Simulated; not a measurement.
## LiF (Fm-3m): V_Li-H, q = +1

How does the lattice of LiF (Fm-3m) respond to V_Li-H at charge +1, and which states lie at the filling edge? The model is a cell of 54 host atoms with 1 Li taken out and 1 H put in.

Program: an electronic-structure code. Level of theory: plane-wave PAW DFT, PBEsol; relaxation and single points of a defect supercell at fixed charge in a uniform background. Results are calculated unless marked as measured.

### Step 1. The starting structure

The cell holds 54 atoms: 26 Li, 27 F and 1 H. Its edges and angles: a = 8.499 Å, b = 8.499 Å, c = 8.499 Å, α = 60.0°, β = 60.0°, γ = 60.0°. It derives from LiF (space group Fm-3m). Nearest the centre at fractional (0.667, 0.667, 0.333): H54 at 1.02 Å, F28 at 2.00 Å, F34 at 2.00 Å, F32 at 2.00 Å, F44 at 2.00 Å, F46 at 2.00 Å, F50 at 2.00 Å, Li13 at 2.83 Å. The cell carries charge +1.

Known beforehand: the electronic dielectric constant, 2.09, and the static one, 9.46, from a response run on this crystal (DFPT, PBEsol) at that run's own cell.

The cell's shortest repeat is 8.5 Å.

Spin is on, and the cell's moment is fixed at 1 μB.

### Step 2. Relaxation, PBEsol

Each atom starts 0.05 Å or so off its site in a random direction: a symmetric start keeps its symmetry, and would miss off-centre moves and Jahn–Teller distortions. Forces are taken at one point at (¼, ¼, ¼). The cell holds 1 electron fewer than the neutral one, with a uniform background that keeps it neutral on the whole. The electron count is odd, so at least one spin is unpaired; this run locks the moment at 1 μB.

qp1_M1.relax/input.yaml reads:

```yaml
crystal:
  lattice:
    - [0.0, 6.00988155, 6.00988155]
    - [6.00988155, 0.0, 6.00988155]
    - [6.00988155, 6.00988155, 0.0]
  atoms:
    - { symbol: Li, position: [0.0, 0.0, 0.0] }
    - { symbol: F, position: [0.16666667, 0.16666667, 0.16666667] }
    - { symbol: Li, position: [0.0, 0.0, 0.33333333] }
    - { symbol: F, position: [0.16666667, 0.16666667, 0.5] }
    - { symbol: Li, position: [0.0, 0.0, 0.66666667] }
    - { symbol: F, position: [0.16666667, 0.16666667, 0.83333333] }
    - { symbol: Li, position: [0.0, 0.33333333, 0.0] }
    - { symbol: F, position: [0.16666667, 0.5, 0.16666667] }
    - { symbol: Li, position: [0.0, 0.33333333, 0.33333333] }
    - { symbol: F, position: [0.16666667, 0.5, 0.5] }
    - { symbol: Li, position: [0.0, 0.33333333, 0.66666667] }
    - { symbol: F, position: [0.16666667, 0.5, 0.83333333] }
    - { symbol: Li, position: [0.0, 0.66666667, 0.0] }
    - { symbol: F, position: [0.16666667, 0.83333333, 0.16666667] }
    - { symbol: Li, position: [0.0, 0.66666667, 0.33333333] }
    - { symbol: F, position: [0.16666667, 0.83333333, 0.5] }
    - { symbol: Li, position: [0.0, 0.66666667, 0.66666667] }
    - { symbol: F, position: [0.16666667, 0.83333333, 0.83333333] }
    - { symbol: Li, position: [0.33333333, 0.0, 0.0] }
    - { symbol: F, position: [0.5, 0.16666667, 0.16666667] }
    - { symbol: Li, position: [0.33333333, 0.0, 0.33333333] }
    - { symbol: F, position: [0.5, 0.16666667, 0.5] }
    - { symbol: Li, position: [0.33333333, 0.0, 0.66666667] }
    - { symbol: F, position: [0.5, 0.16666667, 0.83333333] }
    - { symbol: Li, position: [0.33333333, 0.33333333, 0.0] }
    - { symbol: F, position: [0.5, 0.5, 0.16666667] }
    - { symbol: Li, position: [0.33333333, 0.33333333, 0.33333333] }
    - { symbol: F, position: [0.5, 0.5, 0.5] }
    - { symbol: Li, position: [0.33333333, 0.33333333, 0.66666667] }
    - { symbol: F, position: [0.5, 0.5, 0.83333333] }
    - { symbol: Li, position: [0.33333333, 0.66666667, 0.0] }
    - { symbol: F, position: [0.5, 0.83333333, 0.16666667] }
    - { symbol: Li, position: [0.33333333, 0.66666667, 0.33333333] }
    - { symbol: F, position: [0.5, 0.83333333, 0.5] }
    - { symbol: Li, position: [0.33333333, 0.66666667, 0.66666667] }
    - { symbol: F, position: [0.5, 0.83333333, 0.83333333] }
    - { symbol: Li, position: [0.66666667, 0.0, 0.0] }
    - { symbol: F, position: [0.83333333, 0.16666667, 0.16666667] }
    - { symbol: Li, position: [0.66666667, 0.0, 0.33333333] }
    - { symbol: F, position: [0.83333333, 0.16666667, 0.5] }
    - { symbol: Li, position: [0.66666667, 0.0, 0.66666667] }
    - { symbol: F, position: [0.83333333, 0.16666667, 0.83333333] }
    - { symbol: Li, position: [0.66666667, 0.33333333, 0.0] }
    - { symbol: F, position: [0.83333333, 0.5, 0.16666667] }
    - { symbol: Li, position: [0.66666667, 0.33333333, 0.33333333] }
    - { symbol: F, position: [0.83333333, 0.5, 0.5] }
    - { symbol: Li, position: [0.66666667, 0.33333333, 0.66666667] }
    - { symbol: F, position: [0.83333333, 0.5, 0.83333333] }
    - { symbol: Li, position: [0.66666667, 0.66666667, 0.0] }
    - { symbol: F, position: [0.83333333, 0.83333333, 0.16666667] }
    - { symbol: F, position: [0.83333333, 0.83333333, 0.5] }
    - { symbol: Li, position: [0.66666667, 0.66666667, 0.66666667] }
    - { symbol: F, position: [0.83333333, 0.83333333, 0.83333333] }
    - { symbol: H, position: [0.581631, 0.581631, 0.418369] }
  host:
    repeats: [3, 3, 3]
    atoms:
      - { symbol: Li, position: [0.0, 0.0, 0.0] }
      - { symbol: F, position: [0.5, 0.5, 0.5] }
total_charge: 1
basis:
  ecutwfc: 420
  xc_grid: 2
hamiltonian:
  xc: pbesol
  pseudopotentials: { kind: paw, paw: { folder: soft_1 }, xc_functional: pbe }
kpoints:
  mp_grid: { grid: [1, 1, 1], shift: [0.25, 0.25, 0.25] }
magnetization:
  spin_polarized: true
  initial_magnetization: 1
  spin_locking: { lock_magnetization: hard }
scf:
  occupations: { method: fixed }
  max_iter: 100
output:
  forces: true
  charged_corrections:
    epsilon: 2.09
    static_epsilon: 9.46
    defect_position: [0.666667, 0.666667, 0.333333]
relax:
  f_tol: 0.02
  max_steps: 80
  random_displacement: { amplitude: 0.05, seed: 5096 }
checkpoint:
  write: "../qp1_M1.relax.run"
  compress: false
  write_wavefunctions: true
  write_every: 100000
```

Started as:

```sh
$ dft run input.yaml --threads 4 --pin off --max-ram 7536MiB --backend cpu --events-out ev --progress --plain --runs-dir out
```

Numbers of over 12 decimals in the logs are rounded to 6 here.

The log of the run:

```text
[... repeated set-up lines and file paths are left out, and long positions are rounded to six places ...]
Engine: dft, aarch64-unknown-linux-gnu
Pseudopotentials: kind: paw
Pseudopotential: Li, paw, valence charge 3, recommended cutoff 420 eV (normal), soft_1/Li.paw
Pseudopotential: F, paw, valence charge 7, recommended cutoff 420 eV (normal), soft_1/F.paw
Pseudopotential: H, paw, valence charge 1, recommended cutoff 420 eV (normal), soft_1/H.paw
Functional definition: PBEsol
  exchange = pbesol_x
  correlation = pbesol_c
Crystal: 54 atoms, lattice volume = 434.138 Å³
Basis set: ecut = 420 eV, 8441 PW (Γ), exchange–correlation on 120×120×120 points (8 copies of the dense FFT grid, shifted against one another)
Bands: 188, of which v1, the nominal top of the filled ones, is band 134 counted from 1 (133 counted from 0)
Symmetry: 1 space group operations
k-points: 1
Non-local potential: Li, projectors of the file, l = 0: 3, l = 1: 2, l = 2: 1
Non-local potential: F, projectors of the file, l = 0: 2, l = 1: 2, l = 2: 1
Non-local potential: H, projectors of the file, l = 0: 2, l = 1: 1
PAW form: soft (Blöchl's): semilocal exchange-correlation on the pseudo side does not see the compensation charge
PAW frozen core: F, regenerated for the run's functional, and the local potential with it (the file was generated under x = pbe(κ = 0.804, μ = 0.219515), c = pbe(β = 0.066725))
PAW one-centre angular grid: Li, 110 points (default); XC on 64 Gauss nodes
PAW one-centre angular grid: F, 110 points (default); XC on 64 Gauss nodes
PAW one-centre angular grid: H, 110 points (default); XC on 64 Gauss nodes
Initial density: superposition of atomic densities (chi_scale 0.1, normalization cell, long waves kept (reshape's long-wave potential 0.20 eV rms))
Starting moments: Σ|m| = 1 μB on 54 of 54 sites
Initial wavefunctions: pseudopotential atomic-orbital guess
Functional: x = pbesol(κ = 0.804, μ = 0.123457), c = pbesol(β = 0.046)
SCF iter   1: F=—  HF=-26986.185833 eV  |F-HF|=—  |Δ(HF+E_count)|=         —  Δρ=4.56e-2 (↑2.92e-2 ↓4.56e-2)  dr2=1.77e1  dr2_m=1.00e0  M=1.000 μB ∫|m|=1.041 μB  β_m=0.30  ethr=3.10e-3  ⟨swp⟩=5.0  Hψ=1198  notcnv=0  defer=90
preconditioner: auto → Resta (q_TF=auto, 2.516 Å⁻¹)  ε∞=2.8  [insulator: Δε(μ)=0.164 eV  Ē_g=19.659 eV  n_scr=112 (ndim 8)  ℏωp=26.1 eV  f_vac=0.000  ε∞_Penn≈2.8]
spin=Collinear: Resta preconditioning applied to the charge; magnetization (m = ρ↑ − ρ↓) channel mixes plain (no charge-response kernel on spin).
SCF iter   2: F=—  HF=-26986.104927 eV  |F-HF|=—  |Δ(HF+E_count)|=   8.09e-2  Δρ=3.37e-2 (↑2.21e-2 ↓3.37e-2)  dr2=1.01e1  dr2_m=4.97e-1  M=1.000 μB ∫|m|=1.066 μB  β_m=0.40  ethr=3.10e-3  ⟨swp⟩=2.0  Hψ=504  notcnv=0  defer=104
SCF iter   3: F=—  HF=-26986.424656 eV  |F-HF|=—  |Δ(HF+E_count)|=   3.20e-1  Δρ=3.35e-2 (↑1.54e-2 ↓3.35e-2)  dr2=7.27e0  dr2_m=7.49e-1  M=1.000 μB ∫|m|=1.070 μB  β_m=0.43  ethr=3.10e-3  ⟨swp⟩=2.0  Hψ=559  notcnv=0  defer=105
SCF iter   4: F=—  HF=-26986.196585 eV  |F-HF|=—  |Δ(HF+E_count)|=   2.28e-1  Δρ=2.13e-2 (↑4.44e-3 ↓2.13e-2)  dr2=2.03e0  dr2_m=4.39e-1  M=1.000 μB ∫|m|=1.134 μB  β_m=0.50  ethr=2.72e-3  ⟨swp⟩=3.0  Hψ=479  notcnv=0  defer=104
SCF iter   5: F=—  HF=-26986.206733 eV  |F-HF|=—  |Δ(HF+E_count)|=   1.01e-2  Δρ=1.62e-2 (↑6.03e-3 ↓1.62e-2)  dr2=1.42e0  dr2_m=1.85e-1  M=1.000 μB ∫|m|=1.097 μB  β_m=0.44  ethr=7.59e-4  ⟨swp⟩=2.5  Hψ=418  notcnv=0  defer=105
SCF iter   6: F=—  HF=-26986.084650 eV  |F-HF|=—  |Δ(HF+E_count)|=   1.22e-1  Δρ=1.28e-2 (↑3.20e-3 ↓1.28e-2)  dr2=7.21e-1  dr2_m=1.29e-1  M=1.000 μB ∫|m|=1.086 μB  β_m=0.37  ethr=5.32e-4  ⟨swp⟩=2.0  Hψ=284  notcnv=0  defer=105
SCF iter   7: F=—  HF=-26986.050110 eV  |F-HF|=—  |Δ(HF+E_count)|=   3.45e-2  Δρ=8.21e-3 (↑1.59e-3 ↓8.21e-3)  dr2=2.35e-1  dr2_m=7.14e-2  M=1.000 μB ∫|m|=1.094 μB  β_m=0.44  ethr=2.70e-4  ⟨swp⟩=2.0  Hψ=396  notcnv=0  defer=105
SCF iter   8: F=—  HF=-26986.054995 eV  |F-HF|=—  |Δ(HF+E_count)|=   4.88e-3  Δρ=7.89e-3 (↑1.51e-3 ↓7.89e-3)  dr2=2.42e-1  dr2_m=5.79e-2  M=1.000 μB ∫|m|=1.089 μB  β_m=0.38  ethr=8.79e-5  ⟨swp⟩=2.5  Hψ=388  notcnv=0  defer=105
SCF iter   9: F=—  HF=-26986.051557 eV  |F-HF|=—  |Δ(HF+E_count)|=   3.44e-3  Δρ=6.65e-3 (↑1.26e-3 ↓6.65e-3)  dr2=1.82e-1  dr2_m=4.05e-2  M=1.000 μB ∫|m|=1.088 μB  β_m=0.33  ethr=8.79e-5  ⟨swp⟩=2.0  Hψ=284  notcnv=0  defer=105
SCF iter  10: F=—  HF=-26986.045885 eV  |F-HF|=—  |Δ(HF+E_count)|=   5.67e-3  Δρ=4.66e-3 (↑7.11e-4 ↓4.66e-3)  dr2=8.46e-2  dr2_m=2.10e-2  M=1.000 μB ∫|m|=1.085 μB  β_m=0.42  ethr=6.83e-5  ⟨swp⟩=2.0  Hψ=283  notcnv=0  defer=99
SCF iter  11: F=—  HF=-26986.044878 eV  |F-HF|=—  |Δ(HF+E_count)|=   1.01e-3  Δρ=3.94e-3 (↑3.81e-4 ↓3.94e-3)  dr2=5.52e-2  dr2_m=1.51e-2  M=1.000 μB ∫|m|=1.080 μB  β_m=0.36  ethr=3.17e-5  ⟨swp⟩=2.0  Hψ=284  notcnv=0  defer=102
SCF iter  12: F=—  HF=-26986.043669 eV  |F-HF|=—  |Δ(HF+E_count)|=   1.21e-3  Δρ=1.74e-3 (↑2.34e-4 ↓1.74e-3)  dr2=1.11e-2  dr2_m=2.98e-3  M=1.000 μB ∫|m|=1.079 μB  β_m=0.32  ethr=2.07e-5  ⟨swp⟩=2.0  Hψ=283  notcnv=0  defer=96
SCF iter  13: F=—  HF=-26986.043241 eV  |F-HF|=—  |Δ(HF+E_count)|=   4.29e-4  Δρ=1.34e-3 (↑1.70e-4 ↓1.34e-3)  dr2=5.89e-3  dr2_m=1.76e-3  M=1.000 μB ∫|m|=1.078 μB  β_m=0.30  ethr=4.16e-6  ⟨swp⟩=1.5  Hψ=281  notcnv=0  defer=103
SCF iter  14: F=—  HF=-26986.043739 eV  |F-HF|=—  |Δ(HF+E_count)|=   4.98e-4  Δρ=1.35e-3 (↑1.04e-4 ↓1.35e-3)  dr2=5.92e-3  dr2_m=1.77e-3  M=1.000 μB ∫|m|=1.075 μB  β_m=0.28  ethr=2.21e-6  ⟨swp⟩=1.0  Hψ=376  notcnv=0  defer=96
SCF iter  15: F=—  HF=-26986.043636 eV  |F-HF|=—  |Δ(HF+E_count)|=   1.02e-4  Δρ=5.06e-4 (↑9.35e-5 ↓5.06e-4)  dr2=6.80e-4  dr2_m=2.70e-4  M=1.000 μB ∫|m|=1.076 μB  β_m=0.39  ethr=2.21e-6  ⟨swp⟩=1.0  Hψ=280  notcnv=0  defer=96
SCF iter  16: F=—  HF=-26986.043672 eV  |F-HF|=—  |Δ(HF+E_count)|=   3.54e-5  Δρ=1.06e-3 (↑4.54e-5 ↓1.06e-3)  dr2=4.33e-3  dr2_m=1.10e-3  M=1.000 μB ∫|m|=1.076 μB  β_m=0.29  ethr=2.55e-7  ⟨swp⟩=1.0  Hψ=280  notcnv=0  defer=96  recentre
SCF iter  17: F=—  HF=-26986.043621 eV  |F-HF|=—  |Δ(HF+E_count)|=   5.07e-5  Δρ=6.50e-4 (↑3.58e-5 ↓6.50e-4)  dr2=1.41e-3  dr2_m=4.16e-4  M=1.000 μB ∫|m|=1.076 μB  β_m=0.21  ethr=2.55e-7  ⟨swp⟩=1.0  Hψ=280  notcnv=0  defer=97
SCF iter  18: F=—  HF=-26986.043605 eV  |F-HF|=—  |Δ(HF+E_count)|=   1.60e-5  Δρ=1.02e-4 (↑2.18e-5 ↓1.02e-4)  dr2=2.20e-5  dr2_m=1.06e-5  M=1.000 μB ∫|m|=1.076 μB  β_m=0.49  ethr=2.55e-7  ⟨swp⟩=1.0  Hψ=280  notcnv=0  defer=97
SCF iter  19: F=—  HF=-26986.043607 eV  |F-HF|=—  |Δ(HF+E_count)|=   1.89e-6  Δρ=9.14e-5 (↑1.58e-5 ↓9.14e-5)  dr2=2.73e-5  dr2_m=7.63e-6  M=1.000 μB ∫|m|=1.076 μB  β_m=0.49  ethr=3.75e-9  ⟨swp⟩=3.0  Hψ=790  notcnv=0
[...]
SCF iter  14: F=—  HF=-26987.085202 eV  |F-HF|=—  |Δ(HF+E_count)|=   5.90e-4  Δρ=6.91e-5 (↑8.32e-6 ↓6.91e-5)  dr2=1.18e-5  dr2_m=4.83e-6  M=1.000 μB ∫|m|=1.088 μB  β_m=0.36  ethr=1.73e-8  ⟨swp⟩=1.5  Hψ=424  notcnv=0  defer=91
SCF iter  15: F=—  HF=-26987.085203 eV  |F-HF|=—  |Δ(HF+E_count)|=   8.83e-7  Δρ=2.63e-4 (↑7.16e-6 ↓2.63e-4)  dr2=1.77e-4  dr2_m=6.85e-5  M=1.000 μB ∫|m|=1.088 μB  β_m=0.25  ethr=4.44e-9  ⟨swp⟩=1.5  Hψ=291  notcnv=0  defer=91  recentre
SCF iter  16: F=—  HF=-26987.085202 eV  |F-HF|=—  |Δ(HF+E_count)|=   1.27e-6  Δρ=2.11e-5 (↑7.51e-6 ↓2.11e-5)  dr2=1.27e-6  dr2_m=4.45e-7  M=1.000 μB ∫|m|=1.088 μB  β_m=0.28  ethr=4.44e-9  ⟨swp⟩=2.0  Hψ=287  notcnv=0  defer=91
SCF iter  17: F=—  HF=-26987.085202 eV  |F-HF|=—  |Δ(HF+E_count)|=   2.35e-7  Δρ=2.33e-5 (↑6.68e-6 ↓2.33e-5)  dr2=1.80e-6  dr2_m=4.48e-7  M=1.000 μB ∫|m|=1.088 μB  β_m=0.27  ethr=4.75e-10  ⟨swp⟩=2.5  Hψ=474  notcnv=0  defer=91
SCF iter  18: F=—  HF=-26987.085202 eV  |F-HF|=—  |Δ(HF+E_count)|=   2.72e-7  Δρ=7.88e-5 (↑3.51e-6 ↓7.88e-5)  dr2=1.58e-5  dr2_m=6.09e-6  M=1.000 μB ∫|m|=1.088 μB  β_m=0.20  ethr=4.75e-10  ⟨swp⟩=1.5  Hψ=368  notcnv=0  defer=91  recentre
SCF iter  19: F=—  HF=-26987.085202 eV  |F-HF|=—  |Δ(HF+E_count)|=   3.38e-7  Δρ=1.23e-5 (↑4.45e-6 ↓1.23e-5)  dr2=4.73e-7  dr2_m=1.26e-7  M=1.000 μB ∫|m|=1.088 μB  β_m=0.27  ethr=4.75e-10  ⟨swp⟩=2.0  Hψ=473  notcnv=0  defer=91
SCF iter  20: F=—  HF=-26987.085202 eV  |F-HF|=—  |Δ(HF+E_count)|=   8.87e-8  Δρ=1.41e-5 (↑2.93e-6 ↓1.41e-5)  dr2=7.13e-7  dr2_m=1.93e-7  M=1.000 μB ∫|m|=1.088 μB  β_m=0.26  ethr=1.77e-10  ⟨swp⟩=1.0  Hψ=285  notcnv=0  defer=91
SCF iter  21: F=—  HF=-26987.085202 eV  |F-HF|=—  |Δ(HF+E_count)|=   3.82e-8  Δρ=1.32e-5 (↑1.27e-6 ↓1.32e-5)  dr2=5.02e-7  dr2_m=1.67e-7  M=1.000 μB ∫|m|=1.088 μB  β_m=0.24  ethr=1.77e-10  ⟨swp⟩=1.0  Hψ=285  notcnv=0  defer=91
SCF iter  22: F=—  HF=-26987.085202 eV  |F-HF|=—  |Δ(HF+E_count)|=   9.65e-9  Δρ=1.29e-5 (↑6.97e-7 ↓1.29e-5)  dr2=4.19e-7  dr2_m=1.65e-7  M=1.000 μB ∫|m|=1.088 μB  β_m=0.18  ethr=1.77e-10  ⟨swp⟩=1.0  Hψ=285  notcnv=0  defer=91
SCF iter  23: F=—  HF=-26987.085202 eV  |F-HF|=—  |Δ(HF+E_count)|=   1.21e-9  Δρ=6.39e-6 (↑4.72e-7 ↓6.39e-6)  dr2=1.07e-7  dr2_m=4.04e-8  M=1.000 μB ∫|m|=1.088 μB  β_m=0.30  ethr=1.57e-10  ⟨swp⟩=1.0  Hψ=285  notcnv=0  defer=91
SCF iter  24: F=—  HF=-26987.085202 eV  |F-HF|=—  |Δ(HF+E_count)|=   1.29e-9  Δρ=6.71e-6 (↑2.68e-7 ↓6.71e-6)  dr2=1.10e-7  dr2_m=4.48e-8  M=1.000 μB ∫|m|=1.088 μB  β_m=0.21  ethr=3.75e-11  ⟨swp⟩=3.0  Hψ=734  notcnv=0
SCF iter  25: F=-26987.085202 eV  HF=-26987.085202 eV  |F-HF|=4.00e-10  |Δ(HF+E_count)|=  7.64e-11  Δρ=3.68e-7 (↑2.14e-7 ↓3.68e-7)  dr2=4.70e-10  dr2_m=1.52e-10  M=1.000 μB ∫|m|=1.088 μB  ethr=3.75e-11  ⟨swp⟩=1.0  Hψ=669  notcnv=0
SCF 18 converged in 25 iterations: F = -26987.085202 eV  dr2 = 4.70e-10
relax step  18: F+E_penalty+E_count = -26987.08520212 eV  Δ(F+E_penalty+E_count) = -1.120e-3 eV  max|allowed force component| = 1.399e-2 eV/Å  Δτ_max = 0.0153 Å  (25 SCF iters, accepted)
NSCF: frozen V_eff on 1 k-points
the band table was solved once a step of the walk had ended and its energy, with any forces and stress, was formed, with the checks that follow a solve (1751 applications of the Hamiltonian). They found nothing against the state; [...]
SCF converged after 25 iterations
Stability checked in part: among states of this total moment the steps that led to this state did not find it unstable. No probe was made; neither looks for a lower state of another moment (fixed_total_moment; see scf.lower_state_search)
Magnetization: 1.0000 μB (134.0000 up, 133.0000 down)
Absolute magnetization: 1.0882 μB (∫|ρ↑−ρ↓|, with the PAW one-centre terms)
Spin contamination: 0.0005 ħ² per cell (⟨S²⟩ above its minimum at these occupations)
Per-site moments (μB) at R_I (Å): [(5.674495776449079e-5, 0.803164), (0.014674, 0.808359), (-0.000123578, 0.822649), [... 51 left out ...]
Free energy (F): -26987.085202 eV
Harris-Foulkes:  -26987.085202 eV  (|F-HF|=4.00e-10)
Internal energy: -26987.085202 eV  (E = F + TS)
E sigma→0 (E₀):  -26987.085202 eV
Fermi energy:    0.883031 (↑ 0.825444, ↓ 0.883031) eV
--- Per-component energies (eV) ---
  E_band       = -3117.061070
  E_kinetic    = 5801.596094
  E_local      = -17560.617616  (includes V_loc(G=0)·N_el)
  E_nonlocal   = 1859.409583
  E_hartree    = 6077.214406
  E_xc         = -2305.659045
  E_vxc        = -2978.258226  (∫ρ·V_xc dr)
  E_paw        = -5939.525240  (= ΣΔE_a)
  E_vpaw       = -2393.645357  (= ΣTr[D̂ρ^β])
  E_aug_tail   = 0.025394  (compensation charges beyond the density's cutoff)
  E_ewald      = -14920.674729
  E_core_change = 1.145952  (= ΣΔE_core)
  E_smearing   = -0.000000  (= −TS)
  E_closure    = 0.000000  (closes the sum)
  E_deformation_potential = 15.476780  (in the stress; not in F)
  Σ components = -26987.085202   (vs F -26987.085202, Δ=0.00e0)
--- Forces (eV/Å), atoms counted from 1 ---
  atom   1  Li     0.00255189     0.00194984     0.00292302
  atom   2  F      0.00208537    -0.00262425     0.00354490
  [... 25 atoms left out ...]
  atom  28  F     -0.00628402    -0.00031311     0.00359434
  [... 3 atoms left out ...]
  atom  32  F     -0.00000683    -0.00537108    -0.00404479
  [... 1 atom left out ...]
  atom  34  F     -0.00240525     0.00186551    -0.00467811
  atom  35  Li     0.00386044     0.00047791     0.01398551
  [... 8 atoms left out ...]
  atom  44  F      0.00658370     0.00105807    -0.00417655
  [... 1 atom left out ...]
  atom  46  F      0.00051553     0.00563713    -0.00506141
  atom  47  Li    -0.00014518    -0.00125781     0.00487047
  [... 2 atoms left out ...]
  atom  50  F     -0.00206273    -0.00136749    -0.00159159
  [... 1 atom left out ...]
  atom  52  Li    -0.00475015    -0.00414469     0.00223325
  [... 1 atom left out ...]
  atom  54  H      0.00096006    -0.00058970     0.00224107
  max |Σ_I F_I| component: 1.27e-5 eV/Å
--- Charged-cell corrections in eV (Makov–Payne, q = +1.000 e, ε = 9.460) ---
  F (periodic)     = -26987.085202  (uncorrected; the corrections below are reported, never added to it)
  E_corr1          = +0.290309  (monopole, q²α_M/2εL)
  F Makov-Payne    = -26986.794893  (F + E_corr1; no measured alignment; for a localised charge, not one spread in a band: unchecked)
  no potential alignment in this run, which stands beside a crystal: run the host's input off dft write-host-input, and read the two finished runs by dft place-levels (neither reads a slab, a wire or a sheet, whose cell leaves a vacuum)
--- Band table (eV) ---
  k-point 0 ↑: bands = ["-39.4145", "-39.3671", "-39.3522", "-39.3184", [... 180 left out ...] "18.3334", "18.3959", "18.4425", "18.5368"]
  k-point 0 ↓: bands = ["-39.4148", "-39.3674", "-39.3524", "-39.3193", [... 180 left out ...] "18.3380", "18.3985", "18.4451", "18.5406"]
--- Relaxed structure (18 steps of the walk, 18 accepted, 0 SCFs on fresh bases) ---
  F+E_penalty+E_count = -26987.08520212 eV   max|allowed force component| = 1.399e-2 eV/Å
  atoms:
    - { symbol: Li, position: [-0.001423, 0.004987, 0.001748] }
    - { symbol: F, position: [0.157558, 0.174361, 0.168685] }
    [... 25 atoms left out ...]
    - { symbol: F, position: [0.530474, 0.513266, 0.470615] }
    [... 3 atoms left out ...]
    - { symbol: F, position: [0.485127, 0.846987, 0.155931] }
    [... 1 atom left out ...]
    - { symbol: F, position: [0.491215, 0.841279, 0.509301] }
    - { symbol: Li, position: [0.335001, 0.671552, 0.665583] }
    [... 8 atoms left out ...]
    - { symbol: F, position: [0.799972, 0.512938, 0.200894] }
    [... 1 atom left out ...]
    - { symbol: F, position: [0.845033, 0.487763, 0.515321] }
    - { symbol: Li, position: [0.674032, 0.329045, 0.671798] }
    [... 2 atoms left out ...]
    - { symbol: F, position: [0.838639, 0.840966, 0.162335] }
    [... 1 atom left out ...]
    - { symbol: Li, position: [0.666429, 0.665442, 0.663344] }
    [... 1 atom left out ...]
    - { symbol: H, position: [0.665129, 0.538864, 0.335861] }
```

Wall time 4.2 min (4 threads of Arm Neoverse V1, shared host); peak memory 1.2 GiB; 16 min of CPU time.

[end of part 1 of 2]

[Logs are printed without paths, hosts, clocks, repeated set-up lines and the standing remarks that a program may print on its own settings, such as how far it seeks lower states.]

[Hosts, paths, dates, database ids (printed as entryN), source tags and the programs' standing remarks are cut or masked in the printed files.]

[A defect's name tells the site on which it was built; relaxed atoms can leave that site.]

[For some hosts the program warned that the k-mesh of the response run may be too coarse for force constants and the static dielectric constant; such warnings are not shown here.]
